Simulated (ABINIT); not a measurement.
# FeS2 (Marcasite): changed settings of a GW run in ABINIT, part 2 of 2

A base run on FeS2 (Marcasite), then changed inputs.

ABINIT 10.8.3; PBE and many-body steps on it, plane waves. Known limits of the many-body steps: not at the basis limit; no spin polarisation; d states lean on the start; coarse k mesh.

So far. Step 2 (Screening, 4×2×4 mesh, 127 bands, screening to 141.5 eV): Local fields lower ε∞ by 4 %. On a Γ-centred mesh this coarse the value itself is usually too large, while a short band sum pulls it down. Step 3 (Base): The gap on the mesh goes from 0.81 eV to 0.53 eV, a correction of −0.28 eV.

## (4) Fewer bands in the self-energy

Level of this step: G0W0 on PBE, plane waves, norm-conserving pseudopotentials (ABINIT).

run.abi reads:

```
acell 3*1.0 Angstrom
rprim 
  4.444600000000 0.000000000000 0.000000000000
  0.000000000000 5.424600000000 0.000000000000
  0.000000000000 0.000000000000 3.386400000000
ntypat 2
znucl 26 16
natom 6
typat 1 1 2 2 2 2
xred 
  0.000000000000 0.000000000000 0.000000000000
  0.500000000000 0.500000000000 0.500000000000
  0.200400000000 0.378700000000 0.000000000000
  0.799600000000 0.621300000000 0.000000000000
  0.700400000000 0.121300000000 0.500000000000
  0.299600000000 0.878700000000 0.500000000000
pp_dirpath "pseudos"
pseudos "Fe.upf, S.upf"
ecut 41
ngkpt 4 2 4
nshiftk 1
shiftk 0 0 0
kptopt 1
chksymbreak 0
istwfk *1
occopt 1
irdwfk 1
optdriver 4
nband 34
gwcalctyp 0
ecutsigx 41
symsigma 1
nkptgw 3
kptgw 
  0.0000000000 0.5000000000 0.2500000000
  0.0000000000 0.5000000000 0.5000000000
  0.0000000000 0.0000000000 0.0000000000
bdgw 
  27 30
  27 30
  27 30
ecuteps 5.2
irdscr 1
ppmodel 1
indata_prefix "in"
outdata_prefix "out"
tmpdata_prefix "tmp"
```

On the command line:

```
$ OMP_NUM_THREADS=1 mpirun -n 16 abinit run.abi > log
```

Output:

```text
.Version 10.8.3 of ABINIT. v10.8.2 released Aug 2026.

 Symmetries : space group Pn n m (# 58); Bravais oP (primitive ortho.)
[... echo of the input left out ...]
== DATASET  1 ==================================================================
-   mpi_nproc: 16, omp_nthreads: 1 (-1 if OMP is not activated)

--- !DatasetInfo
iteration_state: {dtset: 1, }
dimensions: {natom: 6, nkpt: 18, mband: 34, nsppol: 1, nspinor: 1, nspden: 1, mpw: 6944, }
cutoff_energies: {ecut:  41.0, pawecutdg:  -1.0, }
electrons: {nelect:   5.60000000E+01, charge:   0.00000000E+00, occopt:   1.00000000E+00, tsmear:   1.00000000E-02, }

 SIGMA: Calculation of the GW corrections

 Based on a program developped by R.W. Godby, V. Olevano, G. Onida, and L. Reining.
 Incorporated in ABINIT by V. Olevano, G.-M. Rignanese, and M. Torrent.
.Using double precision arithmetic ; gwpc =  8

[... cell and pseudopotentials left out ...]
--------------------------------------------------------------------------------

 ==== K-mesh for the wavefunctions ====
 Number of points in the irreducible wedge :    18
[... list of points left out ...]
 Together with  8 symmetry operations and time-reversal symmetry
 yields    32 points in the full Brillouin Zone.

 ==== Q-mesh for screening function ====
 Number of points in the irreducible wedge :    18
[... list of points left out ...]
 Together with  8 symmetry operations and time-reversal symmetry
 yields    32 points in the full Brillouin Zone.

 vcoul_init : cutoff-mode = AUXILIARY_FUNCTION
 q-points for optical limit:   1
     1)      0.000010    0.000020    0.000030
 setmesh: FFT mesh size selected  =    50x   60x   40
          total number of points  =       120000

 Number of electrons calculated from density =   56.0000; Expected =   56.0000
[...]
number of plane-waves for wavefunctions          6907
 number of bands                                   127
 number of q-points in IBZ                          18
 number of frequencies                               2
 number of real frequencies                          1
 number of imag frequencies                          1

 matrix elements of self-energy operator (all in [eV])

 Perturbative Calculation

--- !SelfEnergy_ee
iteration_state: {dtset: 1, }
kpoint     : [   0.000,    0.500,    0.250, ]
spin       : 1
KS_gap     :    1.334
QP_gap     :    1.645
Delta_QP_KS:    0.311
data: !SigmaeeData |
     Band     E0 <VxcDFT>   SigX SigC(E0)      Z dSigC/dE  Sig(E)    E-E0       E
       27   9.279 -25.350 -30.028   7.498   0.738  -0.354 -23.268   2.082  11.361
       28   9.279 -25.350 -30.028   7.498   0.738  -0.354 -23.268   2.082  11.361
       29  10.614 -23.283 -17.847  -2.284   0.759  -0.317 -20.890   2.393  13.006
[...]
--- !SelfEnergy_ee
iteration_state: {dtset: 1, }
kpoint     : [   0.000,    0.500,    0.500, ]
spin       : 1
KS_gap     :    1.134
QP_gap     :    1.420
Delta_QP_KS:    0.286
data: !SigmaeeData |
     Band     E0 <VxcDFT>   SigX SigC(E0)      Z dSigC/dE  Sig(E)    E-E0       E
[...]
--- !SelfEnergy_ee
iteration_state: {dtset: 1, }
kpoint     : [   0.000,    0.000,    0.000, ]
spin       : 1
KS_gap     :    1.739
QP_gap     :    2.052
Delta_QP_KS:    0.313
data: !SigmaeeData |
     Band     E0 <VxcDFT>   SigX SigC(E0)      Z dSigC/dE  Sig(E)    E-E0       E
[...]
29  10.492 -13.170  -9.432  -0.954   0.826  -0.211 -10.871   2.299  12.791
       30  10.678 -26.700 -22.327  -1.055   0.741  -0.349 -24.240   2.460  13.138

== END DATASET(S) ==============================================================
================================================================================

 -outvars: echo values of variables after computation  --------
           etotal      0.0000000000E+00
            nband          34
             nkpt          18
          spgroup          58
 [... the other variables as echoed above ...]

 Calculation completed.
```

The job ended after 13 s (16 MPI ranks of Arm Neoverse N1, shared host; peak memory 4.7 GiB).

This step gave:

```
G0W0 gap on the points computed              : 1.034 eV
starting gap on the mesh                     : 0.8106 eV
k of the valence top                         : 0, 0.5, 0.25
k of the conduction bottom                   : 0, 0.5, 0.5
Z at the valence top                         : 0.738
Z at the conduction bottom                   : 0.735
least direct G0W0 gap on the computed points : 1.42 eV
```

## (5) More bands than the file holds

Edit run.abi of step 4 so:

```diff
@@ -28,3 +28,3 @@
 optdriver 4
-nband 34
+nband 813
 gwcalctyp 0
```

Output:

```text
.Version 10.8.3 of ABINIT. v10.8.2 released Aug 2026.

 Symmetries : space group Pn n m (# 58); Bravais oP (primitive ortho.)
================================================================================
 Values of the parameters that define the memory need of the present run
     intxc =       0    ionmov =       0      iscf =       7    lmnmax =       6
     lnmax =       6     mgfft =      60  mpssoang =       3    mqgrid =    3001
     natom =       6  nloc_mem =       1    nspden =       1   nspinor =       1
    nsppol =       1      nsym =       8    n1xccc =    2501    ntypat =       2
    occopt =       1   xclevel =       2
-    mband =         813        mffmem =           1         mkmem =           2
       mpw =        6944          nfft =      120000          nkpt =          18
================================================================================
  Rough estimation (10% accuracy) of disk space for files :
================================================================================

--------------------------------------------------------------------------------
------------- Echo of variables that govern the present computation ------------
--------------------------------------------------------------------------------
 -outvars: echo values of preprocessed input variables --------
            acell      1.8897261259E+00  1.8897261259E+00  1.8897261259E+00 Bohr

             bdgw          27      30      27      30      27      30
      chksymbreak           0
             ecut      4.10000000E+01 Hartree
          ecuteps      5.20000000E+00 Hartree
         ecutsigx      4.10000000E+01 Hartree
          ecutwfn      4.10000000E+01 Hartree
-          fftalg         312
           irdscr           1
           irdwfk           1

[...]
SIGMA: Calculation of the GW corrections

 Based on a program developped by R.W. Godby, V. Olevano, G. Onida, and L. Reining.
 Incorporated in ABINIT by V. Olevano, G.-M. Rignanese, and M. Torrent.
.Using double precision arithmetic ; gwpc =  8

 Real(R)+Recip(G) space primitive vectors, cartesian coordinates (Bohr,Bohr^-1):
 R(1)=  8.3990767  0.0000000  0.0000000  G(1)=  0.1190607  0.0000000  0.0000000
 R(2)=  0.0000000 10.2510083  0.0000000  G(2)=  0.0000000  0.0975514  0.0000000
 R(3)=  0.0000000  0.0000000  6.3993686  G(3)=  0.0000000  0.0000000  0.1562654
 Unit cell volume ucvol=  5.5097927E+02 bohr^3
 Angles (23,13,12)=  9.00000000E+01  9.00000000E+01  9.00000000E+01 degrees

--- Pseudopotential description ------------------------------------------------
- Fe Generated using ONCVPSP code by D. R. Hamann
- 26.00000  16.00000  171031                  znucl, zion, pspdat
12 -101130 2 -1 1426                          pspcod,pspxc,lmax,lloc,mmax
     nproj     2     2     2
  pspatm : epsatm=   15.00261711
         --- l  ekb(1:nproj) -->
[...]
pspatm: atomic psp has been read  and splines computed

- S Generated using ONCVPSP code by D. R. Hamann
- 16.00000   6.00000  171031                  znucl, zion, pspdat
12 -101130 2 -1 1146                          pspcod,pspxc,lmax,lloc,mmax
     nproj     2     2     2
  pspatm : epsatm=    9.01821529
         --- l  ekb(1:nproj) -->
[...]
1    3.227080    0.887329
             2   -3.547662   -0.986524
 pspatm: atomic psp has been read  and splines computed

   3.70037334E+03                                ecore*ucvol(ha*bohr**3)
--------------------------------------------------------------------------------

--- !ERROR
message: |
    Number of bands stored WFK file is less than required.
    WFK mband: 297, self-energy nband: 813

--- !ERROR
message: |
    Number of bands stored WFK file is less than required.
    WFK mband: 297, self-energy nband: 813

--- from the log ---
Number of bands stored WFK file is less than required.
    WFK mband: 297, self-energy nband: 813
```

The job ended after 2.9 s (16 MPI ranks; peak memory 0.05 GiB).

The run stopped with an error after 2.9 s.

The program's words: Number of bands stored WFK file is less than required. WFK mband: 297, self-energy nband: 813

The fault put into this input: more bands than the file holds.

## (6) The runs together

Times are wall times on 16 MPI ranks of Arm Neoverse N1, shared host, good to a factor of about two. A run's time includes the screening step that it read.

```tsv
run	mesh	bands	screening cutoff (eV)	DFT gap (eV)	gap on the mesh (eV)	direct (eV)	ε∞ used	time
base	4×2×4	127	141.5	0.811	0.532	0.963	19.75	5.7 min
fewer bands in the self-energy	4×2×4	34	141.5	0.811	1.034	1.420	19.75	5.5 min
```

## (7) Summary of results

```yaml
base: 0.532 eV
fewer_bands_in_the_self_energy: 1.034 eV
known_limits: not at the basis limit; no spin polarisation; d states lean on the start; coarse k mesh
```

Fewer bands in the self-energy: +0.502 eV against base (keys changed: nband). Bands and cutoff are finite, so the gap is not at the basis limit. The miss can reach some tenths of an eV and take either sign; the mesh is an error of its own. In the G0W0 runs levels were corrected at 3 k points alone, so a gap called «on the mesh» is the least over those, and an edge elsewhere would be missed. The 4×2×4 mesh is coarse for this cell, which bears on the long-range parts of exchange and screening. The runs have no spin polarisation. For a closed low-spin shell that is the natural state; where a d or f shell is open it is a constraint, and the gap is then not the crystal's own. With d states at the gap, one-shot GW leans hard on its start.

[Paths, hosts, dates, memory and timing lines, banners, echoed tables and standing remarks are left out of the program output.]

[Logs are printed without paths, hosts, clocks, repeated set-up lines and the standing remarks that a program may print on its own settings, such as how far it seeks lower states.]

[Runs of the session that timed out or met a known fault of the program may be left out.]

[Hosts, paths, dates, database ids (printed as entryN), source tags and the programs' standing remarks are cut or masked in the printed files.]

[G0W0 gaps are taken among the corrected bands and points alone; a level outside them can change the order at an edge.]

[Where the unnamed code stands beside ABINIT at settings called matched, ABINIT's density can come from a denser mesh and the files from another edition; pairs whose starting gaps differed by over 0.03 eV were left out, so agreement reads better than it is.]
